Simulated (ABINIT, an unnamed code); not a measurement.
# Converging GW for KMgH3 (Pm-3m) in ABINIT, part 2 of 2

Wanted: a converged G0W0 gap of KMgH3 (Pm-3m), or an estimate of the limit.

ABINIT 10.8.3.22 (patched build); LDA and many-body steps on it, plane waves. Known limits of the many-body steps: not at the basis limit; coarse k mesh.

So far. Step 3 (Screening, 2×2×2 mesh, 24 bands, screening to 62.6 eV): Local fields lower ε∞ by 11 %. On a Γ-centred mesh this coarse the value itself is usually too large, while a short band sum pulls it down. Step 4 (24 bands, 62.6 eV): The gap on the mesh goes from 2.05 eV to 4.18 eV, a correction of +2.13 eV.

## Step 6: 54 bands, 114.3 eV

This step: G0W0 on LDA, plane waves, norm-conserving pseudopotentials.

Input file run.abi:

```
acell 3*1.0 Angstrom
rprim 
  4.025000000000 0.000000000000 0.000000000000
  0.000000000000 4.025000000000 0.000000000000
  0.000000000000 0.000000000000 4.025000000000
ntypat 3
znucl 19 12 1
natom 5
typat 1 2 3 3 3
xred 
  0.000000000000 0.000000000000 0.000000000000
  0.500000000000 0.500000000000 0.500000000000
  0.000000000000 0.500000000000 0.500000000000
  0.500000000000 0.000000000000 0.500000000000
  0.500000000000 0.500000000000 0.000000000000
pp_dirpath "pseudos"
pseudos "K.upf, Mg.upf, H.upf"
ecut 38
ngkpt 2 2 2
nshiftk 1
shiftk 0 0 0
kptopt 1
chksymbreak 0
istwfk *1
occopt 1
irdwfk 1
optdriver 4
nband 54
gwcalctyp 0
ecutsigx 38
symsigma 1
nkptgw 3
kptgw 
  0.5000000000 0.0000000000 0.0000000000
  0.5000000000 0.5000000000 0.5000000000
  0.0000000000 0.0000000000 0.0000000000
bdgw 
  10 13
  9 15
  10 14
ecuteps 4.2
irdscr 1
ppmodel 1
indata_prefix "in"
outdata_prefix "out"
tmpdata_prefix "tmp"
```

The run is started by

```
$ abinit run.abi > log
```

Numbers of over 12 decimals in the logs are rounded to 6 here.

What it wrote:

```text
.Version 10.8.3.22 of ABINIT. v10.8.2 released Aug 2026.

 Symmetries : space group Pm -3 m (#221); Bravais cP (primitive cubic)
[... echo of the input left out ...]
== DATASET  1 ==================================================================
-   mpi_nproc: 1, omp_nthreads: -1 (-1 if OMP is not activated)

--- !DatasetInfo
iteration_state: {dtset: 1, }
dimensions: {natom: 5, nkpt: 4, mband: 54, nsppol: 1, nspinor: 1, nspden: 1, mpw: 4950, }
cutoff_energies: {ecut:  38.0, pawecutdg:  -1.0, }
electrons: {nelect:   2.20000000E+01, charge:   0.00000000E+00, occopt:   1.00000000E+00, tsmear:   1.00000000E-02, }

 SIGMA: Calculation of the GW corrections

 Based on a program developped by R.W. Godby, V. Olevano, G. Onida, and L. Reining.
 Incorporated in ABINIT by V. Olevano, G.-M. Rignanese, and M. Torrent.
.Using double precision arithmetic ; gwpc =  8

[... cell and pseudopotentials left out ...]
--------------------------------------------------------------------------------

 ==== K-mesh for the wavefunctions ====
 Number of points in the irreducible wedge :     4
[... list of points left out ...]
 Together with 48 symmetry operations and time-reversal symmetry
 yields     8 points in the full Brillouin Zone.

 ==== Q-mesh for screening function ====
 Number of points in the irreducible wedge :     4
[... list of points left out ...]
 Together with 48 symmetry operations and time-reversal symmetry
 yields     8 points in the full Brillouin Zone.

 vcoul_init : cutoff-mode = AUXILIARY_FUNCTION
 q-points for optical limit:   1
     1)      0.000010    0.000020    0.000030
 setmesh: FFT mesh size selected  =    45x   45x   45
          total number of points  =        91125

 Number of electrons calculated from density =   22.0000; Expected =   22.0000
[...]
number of plane-waves for wavefunctions          4945
 number of bands                                    54
 number of q-points in IBZ                           4
 number of frequencies                               2
 number of real frequencies                          1
 number of imag frequencies                          1

 matrix elements of self-energy operator (all in [eV])

 Perturbative Calculation

--- !SelfEnergy_ee
iteration_state: {dtset: 1, }
kpoint     : [   0.500,    0.000,    0.000, ]
spin       : 1
KS_gap     :    5.054
QP_gap     :    7.492
Delta_QP_KS:    2.437
data: !SigmaeeData |
     Band     E0 <VxcDFT>   SigX SigC(E0)      Z dSigC/dE  Sig(E)    E-E0       E
       10  -1.018 -10.065 -13.670   2.441   0.779  -0.284 -10.972  -0.907  -1.925
       11   1.864 -11.059 -14.320   2.148   0.786  -0.272 -11.934  -0.875   0.989
       12   6.918  -9.618  -4.223  -3.482   0.817  -0.224  -8.056   1.562   8.481
[...]
--- !SelfEnergy_ee
iteration_state: {dtset: 1, }
kpoint     : [   0.500,    0.500,    0.500, ]
spin       : 1
KS_gap     :    4.216
QP_gap     :    6.400
Delta_QP_KS:    2.184
data: !SigmaeeData |
     Band     E0 <VxcDFT>   SigX SigC(E0)      Z dSigC/dE  Sig(E)    E-E0       E
[...]
--- !SelfEnergy_ee
iteration_state: {dtset: 1, }
kpoint     : [   0.000,    0.000,    0.000, ]
spin       : 1
KS_gap     :    5.981
QP_gap     :    8.115
Delta_QP_KS:    2.134
data: !SigmaeeData |
     Band     E0 <VxcDFT>   SigX SigC(E0)      Z dSigC/dE  Sig(E)    E-E0       E
[...]
13   7.350  -9.313  -4.160  -3.557   0.814  -0.229  -8.014   1.298   8.649
       14   7.350  -9.313  -4.160  -3.557   0.814  -0.229  -8.014   1.298   8.649

== END DATASET(S) ==============================================================
================================================================================

 -outvars: echo values of variables after computation  --------
           etotal      0.0000000000E+00
            nband          54
             nkpt           4
          spgroup         221
 [... the other variables as echoed above ...]

 Calculation completed.
```

This step gave:

| Item | Value |
| --- | --- |
| G0W0 gap on the points computed | 4.172 eV |
| starting gap on the mesh | 2.048 eV |
| k of the valence top | 0.5, 0, 0 |
| k of the conduction bottom | 0.5, 0.5, 0.5 |
| Z at the valence top | 0.786 |
| Z at the conduction bottom | 0.818 |
| least direct G0W0 gap on the computed points | 6.401 eV |

Against G0W0 in ABINIT (2×2×2 mesh, 24 bands, screening to 62.6 eV, Godby-Needs plasmon pole), the gap moves by −0.004 eV.

## Step 7: Screening, 2×2×2 mesh, 116 bands, screening to 176.9 eV

This step: RPA screening on LDA, plane waves, norm-conserving pseudopotentials.

run.abi, as its differences from that of step 6:

```diff
@@ -26,19 +26,8 @@
 irdwfk 1
-optdriver 4
-nband 54
-gwcalctyp 0
-ecutsigx 38
-symsigma 1
-nkptgw 3
-kptgw 
-  0.5000000000 0.0000000000 0.0000000000
-  0.5000000000 0.5000000000 0.5000000000
-  0.0000000000 0.0000000000 0.0000000000
-bdgw 
-  10 13
-  9 15
-  10 14
-ecuteps 4.2
-irdscr 1
-ppmodel 1
+optdriver 3
+nband 116
+ecuteps 6.5
+inclvkb 2
+awtr 1
+symchi 1
 indata_prefix "in"
```

The run is started by

```
$ abinit run.abi > log
```

What it wrote:

```text
.Version 10.8.3.22 of ABINIT. v10.8.2 released Aug 2026.

 Symmetries : space group Pm -3 m (#221); Bravais cP (primitive cubic)
[... echo of the input left out ...]
== DATASET  1 ==================================================================
-   mpi_nproc: 1, omp_nthreads: -1 (-1 if OMP is not activated)

--- !DatasetInfo
iteration_state: {dtset: 1, }
dimensions: {natom: 5, nkpt: 4, mband: 116, nsppol: 1, nspinor: 1, nspden: 1, mpw: 4950, }
cutoff_energies: {ecut:  38.0, pawecutdg:  -1.0, }
[...]
--------------------------------------------------------------------------------
[... chi0 elements left out ...]
 For q-point:  0.000010 0.000020 0.000030
  dielectric constant =   4.4006
  dielectric constant without local fields =   4.9237

  Average fulfillment of the sum rule on Im[epsilon] for q-point    1 :     62.39  [%]
[... wings left out ...]
  q-point number  2        q = ( 0.500000, 0.000000, 0.000000) [r.l.u.]
--------------------------------------------------------------------------------
[... chi0 elements left out ...]
  Average fulfillment of the sum rule on Im[epsilon] for q-point    2 :     66.75  [%]

 [... 2 further q-points ...]
```

Numbers from this step:

| Item | Value |
| --- | --- |
| ε∞ with local fields, on this mesh, along the program's q direction | 4.401 |
| the same without local fields | 4.924 |
| plasma frequency | 21.57 eV |
| plane waves in the screening matrix | 365 |

## Step 8: 116 bands, 176.9 eV

This step: G0W0 on LDA, plane waves, norm-conserving pseudopotentials.

run.abi, as its differences from that of step 7:

```diff
@@ -26,8 +26,19 @@
 irdwfk 1
-optdriver 3
+optdriver 4
 nband 116
+gwcalctyp 0
+ecutsigx 38
+symsigma 1
+nkptgw 3
+kptgw 
+  0.5000000000 0.0000000000 0.0000000000
+  0.5000000000 0.5000000000 0.5000000000
+  0.0000000000 0.0000000000 0.0000000000
+bdgw 
+  10 13
+  9 15
+  10 14
 ecuteps 6.5
-inclvkb 2
-awtr 1
-symchi 1
+irdscr 1
+ppmodel 1
 indata_prefix "in"
```

The run is started by

```
$ abinit run.abi > log
```

What it wrote:

```text
.Version 10.8.3.22 of ABINIT. v10.8.2 released Aug 2026.

 Symmetries : space group Pm -3 m (#221); Bravais cP (primitive cubic)
[... echo of the input left out ...]
== DATASET  1 ==================================================================
-   mpi_nproc: 1, omp_nthreads: -1 (-1 if OMP is not activated)

--- !DatasetInfo
iteration_state: {dtset: 1, }
dimensions: {natom: 5, nkpt: 4, mband: 116, nsppol: 1, nspinor: 1, nspden: 1, mpw: 4950, }
cutoff_energies: {ecut:  38.0, pawecutdg:  -1.0, }
[...]
Band     E0 <VxcDFT>   SigX SigC(E0)      Z dSigC/dE  Sig(E)    E-E0       E
[...]
13   7.350  -9.313  -4.160  -3.851   0.811  -0.233  -8.256   1.056   8.407
       14   7.350  -9.313  -4.160  -3.851   0.811  -0.233  -8.256   1.056   8.407

== END DATASET(S) ==============================================================
================================================================================

 -outvars: echo values of variables after computation  --------
           etotal      0.0000000000E+00
            nband         116
             nkpt           4
          spgroup         221
 [... the other variables as echoed above ...]

 Calculation completed.
```

Numbers from this step:

* G0W0 gap on the points computed: 4.238 eV
* starting gap on the mesh: 2.048 eV
* k of the valence top: 0.5, 0, 0
* k of the conduction bottom: 0.5, 0.5, 0.5
* least direct G0W0 gap on the computed points: 6.405 eV

Against G0W0 in ABINIT (2×2×2 mesh, 54 bands, screening to 114.3 eV, Godby-Needs plasmon pole), the gap moves by +0.066 eV.

## Step 9: Side by side

```csv
run,mesh,bands,screening cutoff (eV),DFT gap (eV),gap on the mesh (eV),direct (eV),ε∞ used
"24 bands, 62.6 eV",2×2×2,24,62.6,2.048,4.176,6.524,4.35
"54 bands, 114.3 eV",2×2×2,54,114.3,2.048,4.172,6.401,4.38
"116 bands, 176.9 eV",2×2×2,116,176.9,2.048,4.238,6.405,4.40
```

## Step 10: Results

```
24 bands, 62.6 eV   : 4.176 eV
54 bands, 114.3 eV  : 4.172 eV
116 bands, 176.9 eV : 4.238 eV
known limits        : not at the basis limit; coarse k mesh
```

**Reading.** From the first rung to the last the gap moves by +0.06 eV. The gap turns back along the series, so no limit is drawn from it. In the G0W0 runs levels were corrected at 3 k points alone, so a gap called «on the mesh» is the least over those, and an edge elsewhere would be missed. The 2×2×2 mesh is coarse for this cell, which bears on the long-range parts of exchange and screening. This is the ideal cubic cell; many perovskites, halides above all, are cubic only on average, and local tilts or off-centring can widen the gap.

[Paths, hosts, dates, memory and timing lines, banners, echoed tables and standing remarks are left out of the program output.]

[Logs are printed without paths, hosts, clocks, repeated set-up lines and the standing remarks that a program may print on its own settings, such as how far it seeks lower states.]

[Runs of the session that timed out or met a known fault of the program may be left out.]

[Hosts, paths, dates, database ids (printed as entryN), source tags and the programs' standing remarks are cut or masked in the printed files.]

[G0W0 gaps are taken among the corrected bands and points alone; a level outside them can change the order at an edge.]

[Where the unnamed code stands beside ABINIT at settings called matched, ABINIT's density can come from a denser mesh and the files from another edition; pairs whose starting gaps differed by over 0.03 eV were left out, so agreement reads better than it is.]
